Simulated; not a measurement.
# Cost against accuracy in the optics of SrHF (model structure)

How far do the settings move the optical read-outs of SrHF (model structure)? The cell was made here by substitution or stacking, whether or not such a phase is known. It was built so: All Ca replaced by Sr and Cl replaced by F in the P4/nmm structure of CaHCl.

Program: an electronic-structure code. Level of theory: DFT, PBE, plane-wave PAW, default files, scalar-relativistic, independent-particle optical response without local fields. Results are calculated unless marked as measured.

**1. Starting point**

Symmetry: P4/nmm, No. 129, tetragonal system. The conventional cell has a = 3.559 Å, b = 3.559 Å, c = 6.341 Å, α = 90.00°, β = 90.00°, γ = 90.00°. Sr has 4 H at 2.01 Å and 5 F at 2.71 to 2.86 Å nearest. Nearest to F lie 4 H at 2.63 Å and 5 Sr at 2.71 to 2.86 Å. H has 4 Sr at 2.01 Å nearest. All Ca replaced by Sr and Cl replaced by F in the P4/nmm structure of CaHCl. Farther neighbours and most contacts between anions are not listed.

Structure file:

```cif
data_structure
_symmetry_space_group_name_H-M 'P4/nmm:1'
_symmetry_Int_Tables_number 129
_cell_length_a 3.5594
_cell_length_b 3.5594
_cell_length_c 6.3414
_cell_angle_alpha 90.000
_cell_angle_beta 90.000
_cell_angle_gamma 90.000
_cell_volume 80.34
loop_
_atom_site_label
_atom_site_type_symbol
_atom_site_symmetry_multiplicity
_atom_site_Wyckoff_symbol
_atom_site_fract_x
_atom_site_fract_y
_atom_site_fract_z
_atom_site_occupancy
Sr1 Sr 2 c 0.50000 0.00000 0.85400 1
F1 F 2 c 0.50000 0.00000 0.30500 1
H1 H 2 a 0.50000 0.50000 0.00000 1
```

**2. Relaxation**

The structure was built or cut out here, so it is relaxed before any spectrum is computed.

This step: DFT, PBE, plane-wave PAW, default files, scalar-relativistic, relaxation.

input.yaml

```yaml
crystal:
  lattice:
    - [3.55937087, 0.0, 0.0]
    - [0.0, 3.55937087, 0.0]
    - [0.0, 0.0, 6.34142913]
  atoms:
    - { symbol: Sr, position: [0.5, 0.0, 0.854] }
    - { symbol: Sr, position: [0.0, 0.5, 0.146] }
    - { symbol: F, position: [0.5, 0.0, 0.305] }
    - { symbol: F, position: [0.0, 0.5, 0.695] }
    - { symbol: H, position: [0.5, 0.5, 0.0] }
    - { symbol: H, position: [0.0, 0.0, 0.0] }
kpoints:
  mp_grid: { grid: [6, 6, 4] }
scf:
  occupations: { method: fermi_dirac, width: 0.05 }
hamiltonian:
  xc: pbe
  pseudopotentials: { kind: paw }
output:
  forces: true
  stress: true
relax:
  f_tol: 0.02
  max_steps: 50
  cell: {}
```

The run is started by

```bash
$ dft run input.yaml --threads 2 --pin off --max-ram 5120MiB --backend cpu --events-out ev --progress --plain --runs-dir out
```

Numbers of over 12 decimals in the logs are rounded to 6 here.

What it wrote:

```text
Engine: dft, aarch64-unknown-linux-gnu
Pseudopotentials: kind: paw
Pseudopotential: Sr, paw, valence charge 10, recommended cutoff 420 eV (normal), Sr.paw
Pseudopotential: F, paw, valence charge 7, recommended cutoff 420 eV (normal), F.paw
Pseudopotential: H, paw, valence charge 1, recommended cutoff 420 eV (normal), H.paw
Functional definition: PBE
  parameter kappa = 0.804
[...]
cell:  # Å, volume = 88.3146 Å³
    - [3.724649, 0, 0.0]
    - [0, 3.724649, 0.0]
    - [0.0, 0.0, 6.365931]
  atoms:
    - { symbol: Sr, position: [0.5, 0, 0.761338] }
    - { symbol: Sr, position: [0, 0.5, 0.238662] }
    - { symbol: F, position: [0.5, 0, 0.366222] }
    - { symbol: F, position: [0, 0.5, 0.633778] }
    - { symbol: H, position: [0.5, 0.5, 7.280526449985637e-19] }
    - { symbol: H, position: [0, 0, 7.280526449985634e-19] }
[key lines of the parts left out:]
SCF converged after 5 iterations
Free energy (F): -8744.361281 eV
Fermi energy:    7.669751 eV
P = ⅓ Tr σ = 0.0014 GPa (0.014 kbar)
```

Wall time 23 s (2 threads of Arm Neoverse V1, shared host); peak memory 0.36 GiB; 45 s of CPU time.

The steps of the relaxation:

```tsv
step	energy less that of the first step (eV)	largest force component (eV/Å)	pressure (GPa)	volume (Å³)
1	0.0000	6.0667	21.80	80.34
2	-2.3305	3.2250	9.81	84.92
3	-3.3233	1.1321	3.40	86.73
4	-3.7495	0.5181	1.14	85.58
5	-3.8429	0.4545	1.69	85.43
6	-3.8420	0.3750	-1.55	89.94
7	-3.8722	0.0320	-0.05	87.33
8	-3.8726	0.0090	-0.04	87.38
9	-3.8727	0.0064	0.02	87.32
10*	-3.8986	0.0062	0.52	87.32
11	-3.8987	0.0086	0.05	88.18
12*	-3.9006	0.0085	0.06	88.18
13	-3.9004	0.0020	0.00	88.31
14*	-3.9007	0.0020	0.00	88.31
```

Relaxation steps marked * repeat the geometry before them on a plane-wave basis chosen anew for their cell, so energy and pressure can jump there.

The run keeps the 16 symmetry operations that it works with, so distortions that break them were not tested.

```tsv
conventional cell, symmetrised	before	after	change
a (Å)	3.559	3.725	+4.6 %
b (Å)	3.559	3.725	+4.6 %
c (Å)	6.341	6.366	+0.4 %
volume (Å³/atom)	13.39	14.72	+9.9 %
```

The atoms that moved most (Å, as changes of fractional coordinates times the final cell):

```tsv
atom	dx	dy	dz	length
Sr2	0.000	0.000	0.590	0.590
Sr1	0.000	0.000	-0.590	0.590
F3	0.000	0.000	0.390	0.390
F4	0.000	0.000	-0.390	0.390
```

Final coordinates:

```xyz
6
Lattice="3.7246 0.0000 0.0000 0.0000 3.7246 0.0000 0.0000 0.0000 6.3659" Properties=species:S:1:pos:R:3 pbc="T T T"
Sr    1.8623    0.0000    4.8466
Sr    0.0000    1.8623    1.5193
F     1.8623    0.0000    2.3313
F     0.0000    1.8623    4.0346
H     1.8623    1.8623    0.0000
H     0.0000    0.0000    0.0000
```

The relaxation ends with a largest force component of 0.0020 eV/Å and a pressure of 0.00 GPa.

**3. Spectrum**

The spectrum is a sum over vertical transitions between filled and empty bands at the fixed density, so many empty bands are needed.

This step: DFT, PBE, plane-wave PAW, default files, scalar-relativistic, independent-particle optical response without local fields.

input.yaml

```yaml
crystal:
  lattice:
    - [3.7246489044, 0.0, 0.0]
    - [0.0, 3.7246489044, 0.0]
    - [0.0, 0.0, 6.3659313743]
  atoms:
    - { symbol: Sr, position: [0.5, 0.0, 0.7613378125] }
    - { symbol: Sr, position: [0.0, 0.5, 0.2386621875] }
    - { symbol: F, position: [0.5, 0.0, 0.3662222913] }
    - { symbol: F, position: [0.0, 0.5, 0.6337777087] }
    - { symbol: H, position: [0.5, 0.5, 0.0] }
    - { symbol: H, position: [0.0, 0.0, 0.0] }
kpoints:
  mp_grid: { grid: [6, 6, 4] }
scf:
  occupations: { method: fixed }
hamiltonian:
  xc: pbe
  pseudopotentials: { kind: paw }
output:
  optics:
    e_range: [0, 25]
    de: 0.05
    sigma: 0.2
    nscf_kmesh: { grid: [8, 8, 4] }
    bands: auto
```

What it wrote:

```text
[...]
Crystal: 6 atoms, lattice volume = 88.315 Å³
Basis set: ecut = 420 eV, 1733 PW (Γ)
Bands: 24, of which v1, the nominal top of the filled ones, is band 18 counted from 1 (17 counted from 0)
[...]
k-points: 30 of 144
[...]
SCF 1 converged in 9 iterations: F = -8744.361597 eV  dr2 = 7.68e-13
[...]
SCF converged after 9 iterations
Free energy (F): -8744.361597 eV
[...]
Fermi energy:    6.058255 eV
[...]
(head of the table of spectra)
# eps_inf(xx yy zz) = 3.134890 3.134890 3.263997
# eps_inf_bands = all
# eps_inf_summed_bands(xx yy zz) = 3.116098 3.116098 3.244865
# eps_inf_completed(xx yy zz) = 3.134890 3.134890 3.263997
# k_sum = mesh_cells
# eps2_relative_error = 0.0009
# eps_inf_relative_error = 0.0038
# f_sum_n_eff(xx yy zz) = 27.719220 27.719220 27.633136 of n_electrons = 36.000000
# f_sum_n_eff_momentum_only(xx yy zz) = 27.661595 27.661595 27.581346
# n_bands = 89
# n_bands_set_by = photon_energy
# valid_up_to_ev = 42.836831
# evaluated_top_ev = 79.700000
# all_electron_strengths = true
# band_completion = completed
# lanczos_steps = 6
# wanted_up_to_ev = 31.050000
# change_inside_cells = 0.0002 (estimated)
```

Wall time 40 s (2 threads); peak memory 1 GiB; 79 s of CPU time.

Read-outs, printed or worked out from the files:

| Property | Result |
| --- | --- |
| electronic dielectric constant ε∞, mean over x, y and z (by symmetry where fewer were run) | 3.178 |
| absorption onset, first axis (α over 10⁴ cm⁻¹, or the direct gap if that lies higher) | 4.560 eV |
| main peak of Im epsilon, first axis | 5.583 eV |
| photocurrent from vertical transitions in a film 500 nm thick on a perfect mirror (two passes), AM1.5G, no front reflection, all carriers collected | 0.1132 mA/cm² |
| least direct gap on the mesh | 3.159 eV |
| bands summed | 89 |
| spectra valid up to | 42.84 eV |
| program's estimate of the k-sum error in Im epsilon | 0.09 % |
| electrons in the f-sum | 27.72 |

The Im ε has structure finer than the step of the table below, so its rows give means over 1 eV, whole bins alone (the curve runs from 0 to 25 eV). Peaks (eV: height): E ∥ x or y 5.6: 4.85, 10.0: 3.58, 12.1: 2.26, 20.5: 3.24, 23.8: 3.54; E ∥ z 6.4: 6.12, 7.2: 2.44, 8.8: 3.97, 11.3: 2.45, 21.5: 2.47, 23.6: 3.76.

Im ε against photon energy; means over each step:

```tsv
photon energy (eV)	E ∥ x or y	E ∥ z
2	0	0
3	0.00252	0.00115
4	0.0318	0.711
5	1.32	1.49
6	3.93	3.54
7	2.23	2.41
8	1.62	1.60
9	2.40	3.28
10	2.94	2.66
11	1.53	1.93
12	2.01	1.47
13	1.06	1.35
14	0.728	0.710
15	0.588	0.606
16	0.460	0.455
17	0.456	0.661
18	0.462	0.413
19	0.721	0.441
20	2.07	1.47
21	2.44	2.06
22	1.87	1.81
23	2.29	2.28
24	2.59	3.06
```

**4. Denser mesh, 10×10×6**

A change of the response mesh tests the sum over the zone.

Changes to input.yaml since step 3:

```diff
@@ -24,3 +24,3 @@
     sigma: 0.2
-    nscf_kmesh: { grid: [8, 8, 4] }
+    nscf_kmesh: { grid: [10, 10, 6] }
     bands: auto
```

What it wrote:

```text
[...]
Crystal: 6 atoms, lattice volume = 88.315 Å³
Basis set: ecut = 420 eV, 1733 PW (Γ)
Bands: 24, of which v1, the nominal top of the filled ones, is band 18 counted from 1 (17 counted from 0)
[...]
k-points: 30 of 144
[...]
SCF 1 converged in 9 iterations: F = -8744.361597 eV  dr2 = 7.68e-13
[...]
SCF converged after 9 iterations
Free energy (F): -8744.361597 eV
[...]
Fermi energy:    6.058255 eV
[...]
(head of the table of spectra)
# eps_inf(xx yy zz) = 3.134933 3.134933 3.263985
# eps_inf_bands = all
# eps_inf_summed_bands(xx yy zz) = 3.116089 3.116089 3.244856
# eps_inf_completed(xx yy zz) = 3.134933 3.134933 3.263985
# k_sum = mesh_cells
# eps2_relative_error = 0.0006
# eps_inf_relative_error = 0.0037
# f_sum_n_eff(xx yy zz) = 27.717222 27.717222 27.631751 of n_electrons = 36.000000
# f_sum_n_eff_momentum_only(xx yy zz) = 27.660614 27.660614 27.581386
# n_bands = 89
# n_bands_set_by = photon_energy
# valid_up_to_ev = 42.708375
# evaluated_top_ev = 79.750000
# all_electron_strengths = true
# band_completion = completed
# lanczos_steps = 6
# wanted_up_to_ev = 31.050000
# change_inside_cells = 0.0001 (estimated)
```

Run time: 63 s. Hardware: 2 threads; peak memory 1.4 GiB; 2.1 min of CPU time.

This step gave:

* absorption onset, first axis (α over 10⁴ cm⁻¹, or the direct gap if that lies higher): 4.562 eV
* spectra valid up to: 42.71 eV
* program's estimate of the k-sum error in Im epsilon: 0.06 %

The Im ε, E ∥ x or y has structure finer than the step of the table below, so its rows give means over 0.5 eV, whole bins alone (the curve runs from 0 to 25 eV). Peaks (eV: height): base run 5.60: 4.85, 10.00: 3.58, 12.10: 2.26, 20.50: 3.24, 23.80: 3.54; denser mesh, 10×10×6 5.60: 4.86, 10.00: 3.58, 12.10: 2.26, 20.50: 3.24, 23.80: 3.54.

The runs together, line E ∥ x or y. Table of Im ε, E ∥ x or y by photon energy; means over each step:

```tsv
photon energy (eV)	base run	denser mesh, 10×10×6
2.5	0	0
3.0	8.4e-4	8.4e-4
3.5	0.0130	0.0130
4.0	0.0281	0.0280
4.5	0.0874	0.0869
5.0	0.813	0.814
5.5	4.10	4.11
6.0	3.85	3.85
6.5	2.98	2.97
7.0	2.25	2.25
7.5	1.69	1.69
8.0	1.62	1.62
8.5	1.90	1.90
9.0	2.46	2.46
9.5	2.63	2.63
10.0	3.32	3.32
10.5	2.07	2.07
11.0	1.50	1.50
11.5	1.56	1.56
12.0	2.17	2.17
12.5	1.75	1.75
13.0	0.985	0.984
13.5	0.762	0.762
14.0	0.731	0.731
14.5	0.628	0.628
15.0	0.584	0.584
15.5	0.563	0.563
16.0	0.446	0.446
16.5	0.395	0.395
17.0	0.473	0.473
17.5	0.468	0.469
18.0	0.425	0.425
18.5	0.571	0.571
19.0	0.690	0.690
19.5	1.06	1.06
20.0	2.00	2.00
20.5	2.99	2.99
21.0	2.22	2.22
21.5	2.37	2.37
22.0	1.75	1.75
22.5	1.77	1.77
23.0	2.17	2.17
23.5	3.10	3.10
24.0	2.86	2.86
24.5	1.13	1.13
```

ε∞ stays at 3.18, the least direct gap stays at 3.16 eV, the onset stays at 4.56 eV and the main peak stays at 5.58 eV, at 1.6 times the base run's time.

**5. Line shape, Methfessel-Paxton**

Only the lines' width or shape changes, not the transitions.

Changes to input.yaml since step 4:

```diff
@@ -23,4 +23,5 @@
     de: 0.05
-    sigma: 0.2
-    nscf_kmesh: { grid: [10, 10, 6] }
+    sigma: 0.05
+    scheme: methfessel_paxton
+    nscf_kmesh: { grid: [8, 8, 4] }
     bands: auto
```

What it wrote:

```text
[...]
Crystal: 6 atoms, lattice volume = 88.315 Å³
Basis set: ecut = 420 eV, 1733 PW (Γ)
Bands: 24, of which v1, the nominal top of the filled ones, is band 18 counted from 1 (17 counted from 0)
[...]
k-points: 30 of 144
[...]
SCF 1 converged in 9 iterations: F = -8744.361597 eV  dr2 = 7.68e-13
[...]
SCF converged after 9 iterations
Free energy (F): -8744.361597 eV
[...]
Fermi energy:    6.058255 eV
[...]
(head of the table of spectra)
# eps_inf(xx yy zz) = 3.134274 3.134274 3.263251
# eps_inf_bands = all
# eps_inf_summed_bands(xx yy zz) = 3.115482 3.115482 3.244119
# eps_inf_completed(xx yy zz) = 3.134274 3.134274 3.263251
# k_sum = mesh_cells
# eps2_relative_error = 0.0006
# eps_inf_relative_error = 0.0038
# f_sum_n_eff(xx yy zz) = 27.719497 27.719497 27.633864 of n_electrons = 36.000000
# f_sum_n_eff_momentum_only(xx yy zz) = 27.661514 27.661514 27.581252
# n_bands = 89
# n_bands_set_by = photon_energy
# valid_up_to_ev = 43.153291
# evaluated_top_ev = 78.850000
# all_electron_strengths = true
# band_completion = completed
# lanczos_steps = 6
# wanted_up_to_ev = 30.820209
# change_inside_cells = 0.0002 (estimated)
```

Elapsed: 75 s, on 2 threads; peak memory 1.1 GiB.

Numbers from this step:

```
electronic dielectric constant ε∞, mean over x, y and z (by symmetry where fewer were run)                                                          : 3.177
absorption onset, first axis (α over 10⁴ cm⁻¹, or the direct gap if that lies higher)                                                               : 4.602 eV
main peak of Im epsilon, first axis                                                                                                                 : 5.554 eV
photocurrent from vertical transitions in a film 500 nm thick on a perfect mirror (two passes), AM1.5G, no front reflection, all carriers collected : 0.1098 mA/cm²
spectra valid up to                                                                                                                                 : 43.15 eV
```

The Im ε, E ∥ x or y has structure finer than the step of the table below, so its rows give means over 0.5 eV, whole bins alone (the curve runs from 0 to 25 eV). Peaks (eV: height): base run 5.60: 4.85, 10.00: 3.58, 12.10: 2.26, 20.50: 3.24, 23.80: 3.54; line shape, Methfessel-Paxton 5.55: 6.60, 6.15: 4.41, 9.95: 4.56, 12.15: 2.57, 20.45: 3.86, 23.85: 3.88.

The runs together, line E ∥ x or y. Table of Im ε, E ∥ x or y by photon energy; means over each step:

```tsv
photon energy (eV)	base run	line shape, Methfessel-Paxton
2.5	0	0
3.0	8.4e-4	2.1e-4
3.5	0.0130	0.0131
4.0	0.0281	0.0272
4.5	0.0874	0.0758
5.0	0.813	0.615
5.5	4.10	4.48
6.0	3.85	3.76
6.5	2.98	2.91
7.0	2.25	2.26
7.5	1.69	1.68
8.0	1.62	1.63
8.5	1.90	1.87
9.0	2.46	2.49
9.5	2.63	2.58
10.0	3.32	3.46
10.5	2.07	2.01
11.0	1.50	1.51
11.5	1.56	1.52
12.0	2.17	2.23
12.5	1.75	1.73
13.0	0.985	0.969
13.5	0.762	0.755
14.0	0.731	0.727
14.5	0.628	0.628
15.0	0.584	0.584
15.5	0.563	0.570
16.0	0.446	0.439
16.5	0.395	0.387
17.0	0.473	0.479
17.5	0.468	0.473
18.0	0.425	0.411
18.5	0.571	0.578
19.0	0.690	0.681
19.5	1.06	1.05
20.0	2.00	1.95
20.5	2.99	3.14
21.0	2.22	2.12
21.5	2.37	2.43
22.0	1.75	1.70
22.5	1.77	1.79
23.0	2.17	2.13
23.5	3.10	3.10
24.0	2.86	2.98
24.5	1.13	1.07
```

ε∞ stays at 3.18, the least direct gap stays at 3.16 eV, the onset goes from 4.56 to 4.60 eV and the main peak goes from 5.58 to 5.55 eV, at 1.9 times the base run's time.

**6. Functional PBEsol**

Another local or semilocal functional on the same cell shows how much of the result is the choice of functional.

This step: DFT, PBEsol, plane-wave PAW, default files, scalar-relativistic, independent-particle optical response without local fields.

Changes to input.yaml since step 5:

```diff
@@ -17,3 +17,3 @@
 hamiltonian:
-  xc: pbe
+  xc: pbesol
   pseudopotentials: { kind: paw }
@@ -23,4 +23,3 @@
     de: 0.05
-    sigma: 0.05
-    scheme: methfessel_paxton
+    sigma: 0.2
     nscf_kmesh: { grid: [8, 8, 4] }
```

What it wrote:

```text
[...]
Crystal: 6 atoms, lattice volume = 88.315 Å³
Basis set: ecut = 420 eV, 1733 PW (Γ)
Bands: 24, of which v1, the nominal top of the filled ones, is band 18 counted from 1 (17 counted from 0)
[...]
k-points: 30 of 144
[...]
SCF 1 converged in 9 iterations: F = -8624.120182 eV  dr2 = 1.34e-12
[...]
SCF converged after 9 iterations
Free energy (F): -8624.120182 eV
[...]
Fermi energy:    5.991563 eV
[...]
(head of the table of spectra)
# eps_inf(xx yy zz) = 3.237809 3.237809 3.370449
# eps_inf_bands = all
# eps_inf_summed_bands(xx yy zz) = 3.218946 3.218946 3.351281
# eps_inf_completed(xx yy zz) = 3.237809 3.237809 3.370449
# k_sum = mesh_cells
# eps2_relative_error = 0.0009
# eps_inf_relative_error = 0.0038
# f_sum_n_eff(xx yy zz) = 27.717288 27.717288 27.635754 of n_electrons = 36.000000
# f_sum_n_eff_momentum_only(xx yy zz) = 27.712401 27.712401 27.635383
# n_bands = 89
# n_bands_set_by = photon_energy
# valid_up_to_ev = 42.649744
# evaluated_top_ev = 79.450000
# all_electron_strengths = true
# band_completion = completed
# lanczos_steps = 6
# wanted_up_to_ev = 30.820209
# change_inside_cells = 0.0002 (estimated)
```

The job ended after 40 s (2 threads; peak memory 1 GiB; 79 s of CPU time).

Read-outs, printed or worked out from the files:

```
electronic dielectric constant ε∞, mean over x, y and z (by symmetry where fewer were run)                                                          : 3.282
absorption onset, first axis (α over 10⁴ cm⁻¹, or the direct gap if that lies higher)                                                               : 4.377 eV
main peak of Im epsilon, first axis                                                                                                                 : 5.413 eV
photocurrent from vertical transitions in a film 500 nm thick on a perfect mirror (two passes), AM1.5G, no front reflection, all carriers collected : 0.2442 mA/cm²
least direct gap on the mesh                                                                                                                        : 2.926 eV
spectra valid up to                                                                                                                                 : 42.65 eV
program's estimate of the k-sum error in Im epsilon                                                                                                 : 0.09 %
```

The Im ε, E ∥ x or y has structure finer than the step of the table below, so its rows give means over 1 eV, whole bins alone (the curve runs from 0 to 25 eV). Peaks (eV: height): base run 5.6: 4.85, 10.0: 3.58, 12.1: 2.26, 20.5: 3.24, 23.8: 3.54; functional PBEsol 5.4: 5.07, 9.9: 3.71, 12.1: 2.32, 20.3: 3.17, 23.7: 3.44.

The runs together, line E ∥ x or y. Table of Im ε, E ∥ x or y by photon energy; means over each step:

```tsv
photon energy (eV)	base run	functional PBEsol
2	0	0
3	0.00252	0.00741
4	0.0318	0.0522
5	1.32	2.26
6	3.93	3.70
7	2.23	2.14
8	1.62	1.71
9	2.40	2.51
10	2.94	2.94
11	1.53	1.50
12	2.01	2.05
13	1.06	1.04
14	0.728	0.702
15	0.588	0.599
16	0.460	0.451
17	0.456	0.478
18	0.462	0.493
19	0.721	0.851
20	2.07	2.41
21	2.44	2.27
22	1.87	1.74
23	2.29	2.38
24	2.59	2.30
```

ε∞ goes from 3.18 to 3.28, the least direct gap goes from 3.16 to 2.93 eV, the onset goes from 4.56 to 4.38 eV and the main peak goes from 5.58 to 5.41 eV, at about the same cost.

(Part 1 of 2 ends here.)

[Logs are printed without paths, hosts, clocks, repeated set-up lines and the standing remarks that a program may print on its own settings, such as how far it seeks lower states.]

[Hosts, paths, dates, database ids (printed as entryN), source tags and the programs' standing remarks are cut or masked in the printed files.]
